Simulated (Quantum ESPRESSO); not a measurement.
# Bands by layer and vacuum level of the (001) face of SrAlSi (slab Sr3Al4Si4), part 2 of 6

How far below the vacuum do the levels of the (001) face of SrAlSi (slab Sr3Al4Si4) lie, and where along the normal do they sit?

Quantum ESPRESSO 7.5; DFT, PBEsol, plane waves, ultrasoft GBRV pseudopotentials, scalar-relativistic.

So far. Step 2 (The crystal that the slab is cut from): The run ends at a pressure of -1.45 GPa.

## 3. Relaxation

System of this step: Sr3Al4Si4. The cell holds 11 atoms: 4 Al, 4 Si and 3 Sr. Its edges and angles: a = 4.250 Å, b = 4.250 Å, c = 28.338 Å, α = 90.0°, β = 90.0°, γ = 120.0°. It derives from SrAlSi. How the cell was made: not stoichiometric; both faces alike. Regions: L1, 2 atoms (1 Al and 1 Si); L2, 1 atom (1 Sr); L3, 2 atoms (1 Si and 1 Al); mid, 1 atom (1 Sr); rest, 5 atoms (2 Al, 2 Si and 1 Sr). Vacuum lies along c.

Levels and vacuum steps follow bond lengths, so the atoms are relaxed first. 5 atoms are held to stand for the bulk.

relax.in reads:

```
&control
  calculation = 'relax'
  prefix = 'pes'
  outdir = './tmp'
  pseudo_dir = './pp'
  tprnfor = .true.
  nstep = 45
  forc_conv_thr = 0.00117
/
&system
  ibrav = 0
  nat = 11
  ntyp = 3
  ecutwfc = 40.0
  ecutrho = 200.0
  occupations = 'smearing'
  nbnd = 39
  smearing = 'fd'
  degauss = 0.00367
/
&electrons
  conv_thr = 1.1e-08
  mixing_beta = 0.3
  electron_maxstep = 120
  mixing_mode = 'local-TF'
/
&ions
/
ATOMIC_SPECIES
Al 26.9815 al_pbesol_v1.uspp.F.UPF
Si 28.0850 si_pbesol_v1.uspp.F.UPF
Sr 87.6200 sr_pbesol_v1.uspp.F.UPF
CELL_PARAMETERS angstrom
 4.249780218 0.000000000 0.000000000
 -2.124890109 3.680417629 0.000000000
 0.000000000 0.000000000 28.338488270
ATOMIC_POSITIONS crystal
Al 0.333333333 0.666666667 0.752986118
Si 0.666666667 0.333333333 0.752986118
Sr 0.000000000 0.000000000 0.668657412
Al 0.333333333 0.666666667 0.584328706 0 0 0
Si 0.666666667 0.333333333 0.584328706 0 0 0
Sr 0.000000000 0.000000000 0.500000000 0 0 0
Al 0.333333333 0.666666667 0.415671294 0 0 0
Si 0.666666667 0.333333333 0.415671294 0 0 0
Sr 0.000000000 0.000000000 0.331342588
Al 0.333333333 0.666666667 0.247013882
Si 0.666666667 0.333333333 0.247013882
K_POINTS automatic
12 12 1 0 0 0
```

Started as:

```
> OMP_NUM_THREADS=1 mpirun -n 8 pw.x -nk 8 -in relax.in > relax.out
```

The program printed:

```text
[banner, memory and clock lines left out]
Program PWSCF v.7.5 starts

          URL

     Message from routine setup:
     using ibrav=0 with symmetry is DISCOURAGED, use correct ibrav instead

     G-vector sticks info

     bravais-lattice index     =            0
     lattice parameter (alat)  =       8.0309  a.u.
     unit-cell volume          =    2991.1408 (a.u.)^3
     number of atoms/cell      =           11
     number of atomic types    =            3
     number of electrons       =        58.00
     number of Kohn-Sham states=           39
     kinetic-energy cutoff     =      40.0000  Ry
     charge density cutoff     =     200.0000  Ry
     scf convergence threshold =      1.1E-08
     mixing beta               =       0.3000
     number of iterations used =            8  local-TF  mixing
     energy convergence thresh.=      1.0E-04
     force convergence thresh. =      1.2E-03
     Exchange-correlation= SLA  PW   PSX  PSC
                           (   1   4  10   8   0   0   0)
     nstep                     =           45

     celldm(1)=   8.030921  celldm(2)=   0.000000  celldm(3)=   0.000000
     celldm(4)=   0.000000  celldm(5)=   0.000000  celldm(6)=   0.000000

     crystal axes: (cart. coord. in units of alat)
               a(1) = (   1.000000   0.000000   0.000000 )
               a(2) = (  -0.500000   0.866025   0.000000 )
               a(3) = (   0.000000   0.000000   6.668224 )

     reciprocal axes: (cart. coord. in units 2 pi/alat)
               b(1) = (  1.000000  0.577350 -0.000000 )
               b(2) = (  0.000000  1.154701  0.000000 )
               b(3) = (  0.000000 -0.000000  0.149965 )

     PseudoPot. # 1 for Al read from file:
     ./pp/al_pbesol_v1.uspp.F.UPF
     Pseudo is Ultrasoft + core correction, Zval =  3.0
     Generated by new atomic code, or converted to UPF format
     Using radial grid of  893 points,  3 beta functions with:
                l(1) =   0
                l(2) =   1
                l(3) =   2
     Q(r) pseudized with  8 coefficients,  rinner =    0.900   0.900   0.900
                                                       0.900   0.900

     PseudoPot. # 2 for Si read from file:
     ./pp/si_pbesol_v1.uspp.F.UPF
     Pseudo is Ultrasoft + core correction, Zval =  4.0
     Generated by new atomic code, or converted to UPF format
     Using radial grid of  899 points,  6 beta functions with:
                l(1) =   0
                l(2) =   0
                l(3) =   1
                l(4) =   1
                l(5) =   2
                l(6) =   2
     Q(r) pseudized with  8 coefficients,  rinner =    0.900   0.900   0.900
                                                       0.900   0.900

     PseudoPot. # 3 for Sr read from file:
     ./pp/sr_pbesol_v1.uspp.F.UPF
     Pseudo is Ultrasoft + core correction, Zval = 10.0
     Generated by new atomic code, or converted to UPF format
     Using radial grid of  883 points,  6 beta functions with:
                l(1) =   0
                l(2) =   0
                l(3) =   1
                l(4) =   1
                l(5) =   2
                l(6) =   2
     Q(r) pseudized with  6 coefficients,  rinner =    1.400   1.400   1.400
                                                       1.400   1.400

     atomic species   valence    mass     pseudopotential
     Al                3.00    26.98150     Al( 1.00)
     Si                4.00    28.08500     Si( 1.00)
     Sr               10.00    87.62000     Sr( 1.00)

     12 Sym. Ops. (no inversion) found

   Cartesian axes

     site n.     atom                  positions (alat units)
         1        Al     tau(   1) = (  -0.0000000   0.5773503   5.0210804  )
         2        Si     tau(   2) = (   0.5000000   0.2886751   5.0210804  )
         3        Sr     tau(   3) = (   0.0000000   0.0000000   4.4587577  )
         4        Al     tau(   4) = (  -0.0000000   0.5773503   3.8964350  )
         5        Si     tau(   5) = (   0.5000000   0.2886751   3.8964350  )
         6        Sr     tau(   6) = (   0.0000000   0.0000000   3.3341122  )
         7        Al     tau(   7) = (  -0.0000000   0.5773503   2.7717895  )
         8        Si     tau(   8) = (   0.5000000   0.2886751   2.7717895  )
         9        Sr     tau(   9) = (   0.0000000   0.0000000   2.2094667  )
        10        Al     tau(  10) = (  -0.0000000   0.5773503   1.6471440  )
        11        Si     tau(  11) = (   0.5000000   0.2886751   1.6471440  )

     number of k points=    19  Fermi-Dirac smearing, width (Ry)=  0.0037
                       cart. coord. in units 2pi/alat
        k(    1) = (   0.0000000   0.0000000   0.0000000), wk =   0.0138889
        k(    2) = (   0.0000000   0.0962250   0.0000000), wk =   0.0833333
        k(    3) = (   0.0000000   0.1924501   0.0000000), wk =   0.0833333
        k(    4) = (   0.0000000   0.2886751   0.0000000), wk =   0.0833333
        k(    5) = (   0.0000000   0.3849002   0.0000000), wk =   0.0833333
        k(    6) = (   0.0000000   0.4811252   0.0000000), wk =   0.0833333
        k(    7) = (   0.0000000  -0.5773503   0.0000000), wk =   0.0416667
        k(    8) = (   0.0833333   0.1443376   0.0000000), wk =   0.0833333
        k(    9) = (   0.0833333   0.2405626   0.0000000), wk =   0.1666667
        k(   10) = (   0.0833333   0.3367877   0.0000000), wk =   0.1666667
        k(   11) = (   0.0833333   0.4330127   0.0000000), wk =   0.1666667
        k(   12) = (   0.0833333   0.5292377   0.0000000), wk =   0.1666667
        k(   13) = (   0.1666667   0.2886751   0.0000000), wk =   0.0833333
        k(   14) = (   0.1666667   0.3849002   0.0000000), wk =   0.1666667
        k(   15) = (   0.1666667   0.4811252   0.0000000), wk =   0.1666667
        k(   16) = (   0.1666667   0.5773503   0.0000000), wk =   0.0833333
        k(   17) = (   0.2500000   0.4330127   0.0000000), wk =   0.0833333
        k(   18) = (   0.2500000   0.5292377   0.0000000), wk =   0.1666667
        k(   19) = (   0.3333333   0.5773503   0.0000000), wk =   0.0277778

     Dense  grid:   142585 G-vectors     FFT dimensions: (  40,  40, 243)

     Smooth grid:   102059 G-vectors     FFT dimensions: (  36,  36, 216)

     Initial potential from superposition of free atoms

     starting charge      57.8957, renormalised to      58.0000

     negative rho (up, down):  1.977E-01 0.000E+00
     Starting wfcs are   71 randomized atomic wfcs

     per-process dynamical memory:   134.3 Mb

     Self-consistent Calculation

     iteration #  1     ecut=    40.00 Ry     beta= 0.30
     Davidson diagonalization with overlap
[...]
Al               0.3333333330        0.6666666670        0.2451489218
Si               0.6666666670        0.3333333330        0.2503791957

     XML data file
     NEW-OLD atomic charge density approx. for the potential

[...]
per-process dynamical memory:   198.1 Mb

     Self-consistent Calculation

[...]
End of self-consistent calculation

[...]
k = 0.0000-0.5774 0.0000 ( 12802 PWs)   bands (ev):

[...]
[... cut ...]
 -14.9299 -14.9299  -5.8823  -5.8628  -5.1871  -5.1870
[...]
k = 0.0000-0.5774 0.0000 ( 12802 PWs)   bands (ev):

[...]
the Fermi energy is     2.2480 ev

!    total energy              =    -275.22926650 Ry
[...]
smearing contrib. (-TS)   =      -0.00197084 Ry
     internal energy E=F+TS    =    -275.22729566 Ry

     The total energy is F=E-TS. E is the sum of the following terms:
     one-electron contribution =   -1263.98296660 Ry
     hartree contribution      =     641.92514945 Ry
     xc contribution           =     -88.06335707 Ry
     ewald contribution        =     434.89387856 Ry

     convergence has been achieved in  12 iterations

[...]
Forces acting on atoms (cartesian axes, Ry/au):

[...]
atom    4 type  1   force =     0.00000000   -0.00000000   -0.00040025
     atom    5 type  2   force =     0.00000000   -0.00000000   -0.00205650
     atom    6 type  3   force =     0.00000000    0.00000000    0.00000000
     atom    7 type  1   force =    -0.00000000    0.00000000    0.00040025
     atom    8 type  2   force =    -0.00000000    0.00000000    0.00205650
     atom    9 type  3   force =     0.00000000    0.00000000    0.00427639
     atom   10 type  1   force =    -0.00000000   -0.00000000   -0.00418988
     atom   11 type  2   force =     0.00000000    0.00000000    0.00338936

     Total force =     0.009729     Total SCF correction =     0.000027
     Energy error            =      1.8E-03 Ry
     Gradient error          =      4.3E-03 Ry/Bohr

     number of scf cycles    =   7
     number of bfgs steps    =   6

     energy             old  =    -275.2274335919 Ry
     energy             new  =    -275.2292665018 Ry

     CASE: energy            _new < energy            _old

     new trust radius        =       0.0443122112 bohr
     new conv_thr            =       0.0000000004 Ry

ATOMIC_POSITIONS (crystal)
Al               0.3333333330        0.6666666670        0.7565002808
Si               0.6666666670        0.3333333330        0.7469074971
Sr               0.0000000000        0.0000000000        0.6714536319
Al               0.3333333330        0.6666666670        0.5843287060    0   0   0
Si               0.6666666670        0.3333333330        0.5843287060    0   0   0
Sr               0.0000000000        0.0000000000        0.5000000000    0   0   0
Al               0.3333333330        0.6666666670        0.4156712940    0   0   0
Si               0.6666666670        0.3333333330        0.4156712940    0   0   0
Sr               0.0000000000       -0.0000000000        0.3285463681
Al               0.3333333330        0.6666666670        0.2434997192
Si               0.6666666670        0.3333333330        0.2530925029

     XML data file
     NEW-OLD atomic charge density approx. for the potential

[...]
per-process dynamical memory:   198.1 Mb

     Self-consistent Calculation

[...]
total energy              =    -275.22950680 Ry
     estimated scf accuracy    <       0.00000183 Ry

     iteration #  6     ecut=    40.00 Ry     beta= 0.30
     Davidson diagonalization with overlap
     ethr =  3.15E-09,  avg # of iterations =  2.9

     negative rho (up, down):  2.012E-01 0.000E+00

     total energy              =    -275.22950690 Ry
     estimated scf accuracy    <       0.00000127 Ry

     iteration #  7     ecut=    40.00 Ry     beta= 0.30
     Davidson diagonalization with overlap
     ethr =  2.18E-09,  avg # of iterations =  2.0

     negative rho (up, down):  2.013E-01 0.000E+00

     total energy              =    -275.22950700 Ry
     estimated scf accuracy    <       0.00000012 Ry

     iteration #  8     ecut=    40.00 Ry     beta= 0.30
     Davidson diagonalization with overlap
     ethr =  2.03E-10,  avg # of iterations =  2.6

     negative rho (up, down):  2.013E-01 0.000E+00

     total energy              =    -275.22950695 Ry
     estimated scf accuracy    <       0.00000009 Ry

     iteration #  9     ecut=    40.00 Ry     beta= 0.30
     Davidson diagonalization with overlap
     ethr =  1.47E-10,  avg # of iterations =  2.0

     negative rho (up, down):  2.013E-01 0.000E+00

     total energy              =    -275.22950695 Ry
     estimated scf accuracy    <       0.00000001 Ry

     iteration # 10     ecut=    40.00 Ry     beta= 0.30
     Davidson diagonalization with overlap
     ethr =  1.87E-11,  avg # of iterations =  2.4

     negative rho (up, down):  2.013E-01 0.000E+00

     total energy              =    -275.22950694 Ry
     estimated scf accuracy    <          4.7E-09 Ry

     iteration # 11     ecut=    40.00 Ry     beta= 0.30
     Davidson diagonalization with overlap
     ethr =  8.13E-12,  avg # of iterations =  2.0

     negative rho (up, down):  2.013E-01 0.000E+00

     total energy              =    -275.22950693 Ry
     estimated scf accuracy    <          3.2E-09 Ry

     iteration # 12     ecut=    40.00 Ry     beta= 0.30
     Davidson diagonalization with overlap
     ethr =  5.48E-12,  avg # of iterations =  2.0

     negative rho (up, down):  2.013E-01 0.000E+00

     total energy              =    -275.22950693 Ry
     estimated scf accuracy    <          8.3E-10 Ry

     iteration # 13     ecut=    40.00 Ry     beta= 0.30
     Davidson diagonalization with overlap
     ethr =  1.44E-12,  avg # of iterations =  2.3

     negative rho (up, down):  2.013E-01 0.000E+00

     End of self-consistent calculation

[...]
k = 0.0000-0.5774 0.0000 ( 12802 PWs)   bands (ev):

[...]
3.1310   3.5229   3.5981   3.9623   5.5299   5.6818   5.9334

          k = 0.0833 0.1443 0.0000 ( 12692 PWs)   bands (ev):

[...]
4.0997   4.2642   4.2713   4.5481   4.6316   4.7369   4.9340

          k = 0.0833 0.2406 0.0000 ( 12752 PWs)   bands (ev):

[...]
4.0336   4.1866   4.3839   4.6657   4.8430   5.0812   5.1348

          k = 0.0833 0.3368 0.0000 ( 12778 PWs)   bands (ev):

[...]
4.1767   4.1996   4.2652   4.4352   4.6842   5.1721   5.5253

          k = 0.0833 0.4330 0.0000 ( 12794 PWs)   bands (ev):

[...]
3.7901   4.0325   4.0329   4.1476   4.8435   5.5252   5.9219

          k = 0.0833 0.5292 0.0000 ( 12784 PWs)   bands (ev):

[...]
3.4073   3.7416   3.8793   3.9894   5.4365   5.7118   5.8892

          k = 0.1667 0.2887 0.0000 ( 12782 PWs)   bands (ev):

[...]
-1.8570  -1.7648  -1.1669  -1.1643  -0.6610  -0.2794  -0.1998   0.0661
     0.5288   0.5291   0.9109   1.1225   2.6945   3.1965   3.2834   3.9943
     4.0713   4.4554   4.7771   4.7996   4.8194   5.2431   5.2565

          k = 0.1667 0.3849 0.0000 ( 12801 PWs)   bands (ev):

   -32.9883 -32.8768 -32.8768 -15.1314 -15.1132 -15.0210 -15.0146 -15.0146
   -15.0066 -15.0039 -14.9198 -14.9197  -6.1168  -6.0347  -5.4053  -5.4049
    -2.5884  -2.5100  -1.9002  -1.8991  -0.6815  -0.5928  -0.2028   0.0906
     0.1961   0.4055   1.2232   1.3262   2.1933   2.7061   3.2707   3.9628
     4.0241   4.2566   4.8166   4.8202   4.8733   5.4077   5.5579

          k = 0.1667 0.4811 0.0000 ( 12799 PWs)   bands (ev):

   -32.9865 -32.8750 -32.8750 -15.1365 -15.1230 -15.0374 -15.0372 -15.0354
   -14.9995 -14.9970 -14.9344 -14.9343  -5.7051  -5.6948  -5.0358  -5.0358
```

Elapsed: 9.3 min, on 8 MPI ranks of Arm Neoverse V2, shared host; 74 min of CPU time.

Relaxation path:

```tsv
step	energy less that of the first step (eV)	largest force (eV/Å)
1	0.0000	0.4663
2	-0.0142	0.4458
3	-0.0290	0.4228
4	-0.0492	0.3877
5	-0.0757	0.3325
6	-0.1065	0.2424
7	-0.1314	0.1100
8	-0.1347	0.1532
9	-0.1359	0.1407
10	-0.1372	0.1214
11	-0.1386	0.0920
12	-0.1400	0.0633
13	-0.1404	0.0699
```

The atoms that moved most (Å):

```tsv
atom	dx	dy	dz	length
Si2	0.000	0.000	-0.183	0.183
Si11	0.000	0.000	0.183	0.183
Al10	0.000	0.000	-0.116	0.116
Al1	0.000	0.000	0.116	0.116
Sr3	0.000	0.000	0.049	0.049
Sr9	0.000	0.000	-0.049	0.049
```

Numbers from this step:

```yaml
free_energy: -3744.6940 eV
fermi_energy: 2.267 eV
```

The relaxation ends 13 meV an atom lower, with a reported largest force of 0.070 eV/Å.

(Part 2 of 6 ends here.)

[Logs are printed without paths, hosts, clocks, repeated set-up lines and the standing remarks that a program may print on its own settings, such as how far it seeks lower states.]

[Hosts, paths, dates, database ids (printed as entryN), source tags and the programs' standing remarks are cut or masked in the printed files.]

[Maps of the electrostatic potential energy from the unnamed code leave out the sawtooth potential of an applied field or a dipole correction, so their vacuum need not be flat; work functions include it.]
